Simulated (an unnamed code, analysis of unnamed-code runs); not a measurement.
# A hop of F in SrClF (P4/nmm), charge +1, part 4 of 4

Wanted: path and barrier of a jump of F in SrClF (P4/nmm) at charge +1. The case: V_F hop (2.9 Å), in a cell of 48 host atoms with 1 F taken out.

unnamed code; plane-wave PAW DFT, PBEsol; nudged elastic band between two relaxed defect structures at fixed charge in a uniform background.

So far, barrier forward (eV): step 4 (nudged elastic band, charge +1, PBEsol) 0.583; step 6 (barrier from single points, PBEsol, denser k-mesh) 0.588; step 8 (barrier from single points, HSE06) 0.623.

### Step 10. Band with another choice: stiff springs

Springs set the spacing of the images; the test is whether stiffer ones move the top.

This step: plane-wave PAW DFT, PBEsol; nudged elastic band between two relaxed defect structures at fixed charge in a uniform background.

qp1.try0/input.yaml

```yaml
crystal:
  lattice:
    - [8.17044219, 0.0, 0.0]
    - [0.0, 8.17044219, 0.0]
    - [0.0, 0.0, 13.82639926]
  atoms:
    - { symbol: Sr, position: [-0.00041988, 0.25311661, 0.40057558] }
    - { symbol: Sr, position: [0.24942766, 0.00050273, 0.09947602] }
    - { symbol: Cl, position: [0.2461038, 0.00054532, 0.32267148] }
    - { symbol: Cl, position: [-0.00040726, 0.25581313, 0.18179793] }
    - { symbol: F, position: [0.24909822, 0.24997595, -0.00020881] }
    - { symbol: F, position: [-0.00034152, 0.00049726, -0.0002358] }
    - { symbol: Sr, position: [-0.00034227, 0.250373, 0.90013084] }
    - { symbol: Sr, position: [0.25214933, 0.00055225, 0.59890785] }
    - { symbol: Cl, position: [0.25497905, 0.00049769, 0.81772676] }
    - { symbol: Cl, position: [-0.00040953, 0.24713631, 0.67688458] }
    - { symbol: F, position: [0.25882884, 0.25982444, 0.49974714] }
    - { symbol: F, position: [-0.00044863, 0.000566, 0.49975721] }
    - { symbol: Sr, position: [-0.00043062, 0.74796247, 0.40059507] }
    - { symbol: Sr, position: [0.2495596, 0.50050087, 0.10042372] }
    - { symbol: Cl, position: [0.26643611, 0.50052071, 0.3286495] }
    - { symbol: Cl, position: [-0.00033582, 0.74519316, 0.18180802] }
    - { symbol: F, position: [0.24911515, 0.75102376, -0.00020888] }
    - { symbol: F, position: [-0.00033735, 0.50053023, 0.00086308] }
    - { symbol: Sr, position: [-0.0003524, 0.7507001, 0.90010026] }
    - { symbol: Sr, position: [0.23476411, 0.50055098, 0.61024421] }
    - { symbol: Cl, position: [0.24598028, 0.50053145, 0.8232705] }
    - { symbol: Cl, position: [-0.00040807, 0.75397387, 0.67685316] }
    - { symbol: F, position: [0.2587909, 0.74132798, 0.49971681] }
    - { symbol: F, position: [-0.00038302, 0.50054381, 0.50140424] }
    - { symbol: Sr, position: [0.49959442, 0.23570763, 0.38927811] }
    - { symbol: Sr, position: [0.74983781, 0.00054316, 0.0994306] }
    - { symbol: Cl, position: [0.7530282, 0.0005412, 0.32263226] }
    - { symbol: Cl, position: [0.49964829, 0.24682027, 0.17627998] }
    - { symbol: F, position: [0.75016861, 0.25002608, -0.00022443] }
    - { symbol: F, position: [0.49962975, 0.00053761, -0.00127205] }
    - { symbol: Sr, position: [0.49961278, 0.25045473, 0.89917249] }
    - { symbol: Sr, position: [0.74699443, 0.00055536, 0.59892985] }
    - { symbol: Cl, position: [0.74428716, 0.00047781, 0.81776304] }
    - { symbol: Cl, position: [0.49963798, 0.26728361, 0.67085028] }
    - { symbol: F, position: [0.74037358, 0.25980178, 0.49973724] }
    - { symbol: F, position: [0.49958897, 0.00057931, 0.49806049] }
    - { symbol: Sr, position: [0.49959362, 0.76542166, 0.38927229] }
    - { symbol: Sr, position: [0.74972504, 0.50055067, 0.10040095] }
    - { symbol: Cl, position: [0.73280635, 0.50058353, 0.32863479] }
    - { symbol: Cl, position: [0.49960537, 0.75423934, 0.17628208] }
    - { symbol: F, position: [0.75019089, 0.75104472, -0.00019626] }
    - { symbol: F, position: [0.49961542, 0.50051495, -0.00018175] }
    - { symbol: Sr, position: [0.49962263, 0.75059484, 0.89921547] }
    - { symbol: Sr, position: [0.76447348, 0.50056435, 0.61026287] }
    - { symbol: Cl, position: [0.75325501, 0.50055886, 0.82328575] }
    - { symbol: Cl, position: [0.49957399, 0.73372405, 0.67082306] }
    - { symbol: F, position: [0.74036441, 0.74127376, 0.49975244] }
total_charge: 1
basis:
  ecutwfc: 420
  xc_grid: 2
hamiltonian:
  xc: pbesol
kpoints:
  mp_grid: { grid: [1, 1, 1] }
scf:
  occupations: { method: fixed }
  max_iter: 100
output:
  forces: true
neb:
  images: 5
  f_tol: 0.05
  climbing: true
  initial_path: idpp
  max_iterations: 30
  order_check: false
  spring: 10.0
  final_atoms:
    - { symbol: Sr, position: [0.01402382, 0.25104674, 0.38924867] }
    - { symbol: Sr, position: [0.2492219, 0.00076685, 0.09942142] }
[... 8 atom lines left out ...]
    - { symbol: F, position: [0.24916769, 0.25104749, 0.49802904] }
[... 8 atom lines left out ...]
    - { symbol: Sr, position: [0.2491266, 0.49848577, 0.59893266] }
[... 3 atom lines left out ...]
    - { symbol: F, position: [-0.00978079, 0.49217563, 0.49974962] }
    - { symbol: Sr, position: [0.48437138, 0.25107001, 0.3893669] }
[... 6 atom lines left out ...]
    - { symbol: Sr, position: [0.74923079, -0.01382706, 0.61036123] }
[... 1 atom line left out ...]
    - { symbol: Cl, position: [0.51612097, 0.25100967, 0.6706187] }
    - { symbol: F, position: [0.50801558, 0.49217847, 0.49981888] }
    - { symbol: F, position: [0.50812913, 0.00989707, 0.49980113] }
[... 2 atom lines left out ...]
    - { symbol: Cl, position: [0.74910392, 0.48418039, 0.32890519] }
[... 4 atom lines left out ...]
    - { symbol: Sr, position: [0.74916335, 0.5158627, 0.61031093] }
[... 2 atom lines left out ...]
    - { symbol: F, position: [0.74913734, 0.7510308, 0.50157483] }
```

On the command line:

```sh
> dft run input.yaml --threads 4 --pin off --max-ram 7536MiB --backend cpu --events-out ev --progress --plain --runs-dir out
```

Numbers of over 12 decimals in the logs are rounded to 6 here.

The program printed:

```text
[...]
parallel-image band execution: 4 concurrent image workers
NEB image 0
Crystal: 47 atoms, lattice volume = 922.997 Å³
Basis set: ecut = 420 eV, 18095 PW (Γ), exchange–correlation on 120×120×192 points (8 copies of the dense FFT grid, shifted against one another)
Bands: 235, of which v1, the nominal top of the filled ones, is band 188 counted from 1 (187 counted from 0)
Symmetry: 1 space group operations
k-points: 1
[...]
SCF iter   1: F=—  HF=-84972.759052 eV  |F-HF|=—  |Δ(HF+E_count)|=         —  Δρ=4.47e-3  dr2=2.65e-1  ethr=1.77e-3  ⟨swp⟩=7.0  Hψ=1129  notcnv=0  defer=45
[...]
SCF iter   9: F=-84972.683285 eV  HF=-84972.683285 eV  |F-HF|=6.32e-8  |Δ(HF+E_count)|=   1.13e-6  Δρ=2.14e-6  dr2=5.98e-8  ethr=2.66e-11  ⟨swp⟩=6.0  Hψ=880  notcnv=0
SCF 1 converged in 9 iterations: F = -84972.683285 eV  dr2 = 5.98e-8
[...]
NEB image 6
[...]
SCF 2 converged in 9 iterations: F = -84972.683143 eV  dr2 = 6.01e-8
[...]
NEB end point (image 0): max|allowed force component| = 1.089e-2 eV/Å (the criterion of neb.relax_end_points is 1.000e-2)
NEB end point (image 6): max|allowed force component| = 9.503e-3 eV/Å (the criterion of neb.relax_end_points is 1.000e-2)
NEB image 1
[...]
SCF 3 converged in 9 iterations: F = -84972.442203 eV  dr2 = 8.61e-8
NEB image 2
[...]
- { symbol: F, position: [-0.000807, 0.000731, -7.663450738457664e-6] }
    - { symbol: Sr, position: [-0.000529, 0.249568, 0.899817] }
    - { symbol: Sr, position: [0.251204, 0.002573, 0.597586] }
    - { symbol: Cl, position: [0.247772, -0.000835, 0.819396] }
    - { symbol: Cl, position: [-0.012028, 0.247327, 0.673148] }
    - { symbol: F, position: [0.253218, 0.256513, 0.497798] }
    - { symbol: F, position: [-0.010776, 0.011303, 0.499647] }
    - { symbol: Sr, position: [-0.002034, 0.749336, 0.402073] }
    - { symbol: Sr, position: [0.249124, 0.501719, 0.099687] }
    - { symbol: Cl, position: [0.261100, 0.504543, 0.326239] }
    - { symbol: Cl, position: [6.168467792229747e-5, 0.751445, 0.180695] }
    - { symbol: F, position: [0.249359, 0.750566, -1.1085619208293584e-5] }
    - { symbol: F, position: [0.000541, 0.500802, 0.000436] }
    - { symbol: Sr, position: [-2.7835269820054886e-5, 0.751346, 0.900529] }
    - { symbol: Sr, position: [0.241942, 0.493900, 0.606561] }
    - { symbol: Cl, position: [0.243814, 0.499519, 0.820765] }
    - { symbol: Cl, position: [0.005876, 0.757238, 0.675463] }
    - { symbol: F, position: [0.259975, 0.740554, 0.499646] }
    - { symbol: F, position: [-0.004086, 0.495362, 0.501568] }
[...]
- { symbol: F, position: [0.505124, 0.004589, 0.497804] }
    - { symbol: Sr, position: [0.506168, 0.759517, 0.392776] }
    - { symbol: Sr, position: [0.750564, 0.501937, 0.099122] }
    - { symbol: Cl, position: [0.750910, 0.502292, 0.317460] }
    - { symbol: Cl, position: [0.501143, 0.756171, 0.178732] }
    - { symbol: F, position: [0.749429, 0.751914, 0.000431] }
    - { symbol: F, position: [0.498119, 0.501932, -0.000292] }
    - { symbol: Sr, position: [0.498198, 0.750844, 0.899818] }
    - { symbol: Sr, position: [0.762329, 0.513712, 0.617580] }
    - { symbol: Cl, position: [0.751400, 0.502768, 0.827088] }
    - { symbol: Cl, position: [0.495953, 0.739358, 0.673171] }
    - { symbol: F, position: [0.743972, 0.747285, 0.501578] }
[key lines of the parts left out:]
SCF converged after 6 iterations
Free energy (F): -84972.100109 eV
Fermi energy:    4.932013 eV
```

The job ended after 89 s (4 threads of Intel Xeon 6975P-C (Granite Rapids), shared host; peak memory 3.1 GiB; 3.7 min of CPU time).

The change under test: stiff springs; step limits can differ too, as the input shows.

The path, image by image:

```tsv
image	path (Å)	energy (eV)	F35: x, y, z (Å)
0	0.000	0.0000	6.049, 2.123, 6.910
1	0.491	0.1479	5.759, 2.402, 6.922
2	0.982	0.4455	5.430, 2.725, 6.927
3	1.473	0.5832	5.094, 3.062, 6.927
4	1.967	0.4442	4.755, 3.400, 6.927
5	2.461	0.1447	4.430, 3.731, 6.922
6	2.955	0.0001	4.151, 4.021, 6.911
```

This step gave:

```yaml
free_energy: -84972.1001 eV
barrier_forward: 0.5832 eV
barrier_backward: 0.5830 eV
end_less_start: 1.42e-4 eV
hop_length: 2.685 Å
```

Track of the atom that was set to move:

```tsv
image	x (Å)	y (Å)	z (Å)	nearest neighbour	distance (Å)
0	6.049	2.123	6.91	Sr	2.498
1	5.759	2.402	6.922	Sr	2.391
2	5.43	2.725	6.927	Sr	2.303
3	5.094	3.062	6.927	Sr	2.275
4	4.755	3.4	6.927	Sr	2.303
5	4.43	3.731	6.922	Sr	2.393
6	4.151	4.021	6.911	Sr	2.5
```

This gives 0.583 eV against the band's 0.583 eV, in 5 iterations against 5.

### Step 11. Results

```
barrier forward                                   : 0.58 eV
barrier backward                                  : 0.58 eV
end less start                                    : 0.00 eV
hop length                                        : 2.68 Å
band iterations, as the log counts them           : 5
barrier from single points, PBEsol, denser k-mesh : 0.59 eV
barrier from single points, HSE06                 : 0.62 eV
```

In words: The top of the band lies 0.58 eV above the start and 0.58 eV above the end, which are alike in energy and neighbours. With an assumed prefactor of 1e13 per second it gives one hop a second along this one path at about 230 K; whether such hops link up through the crystal wasn't checked. At the top F35 stands 2.27 Å from its nearest Sr, 0.22 Å closer than at the start. Across functionals on this path (PBEsol 0.583 and HSE06 0.623 eV) the forward values spread by 0.039 eV. No image-charge correction is applied; it largely cancels along a path if the charge stays localised alike. What this leaves open: periodic copies of the defect are only 8.2 Å apart.

[Logs are printed without paths, hosts, clocks, repeated set-up lines and the standing remarks that a program may print on its own settings, such as how far it seeks lower states.]

[Hosts, paths, dates, database ids (printed as entryN), source tags and the programs' standing remarks are cut or masked in the printed files.]
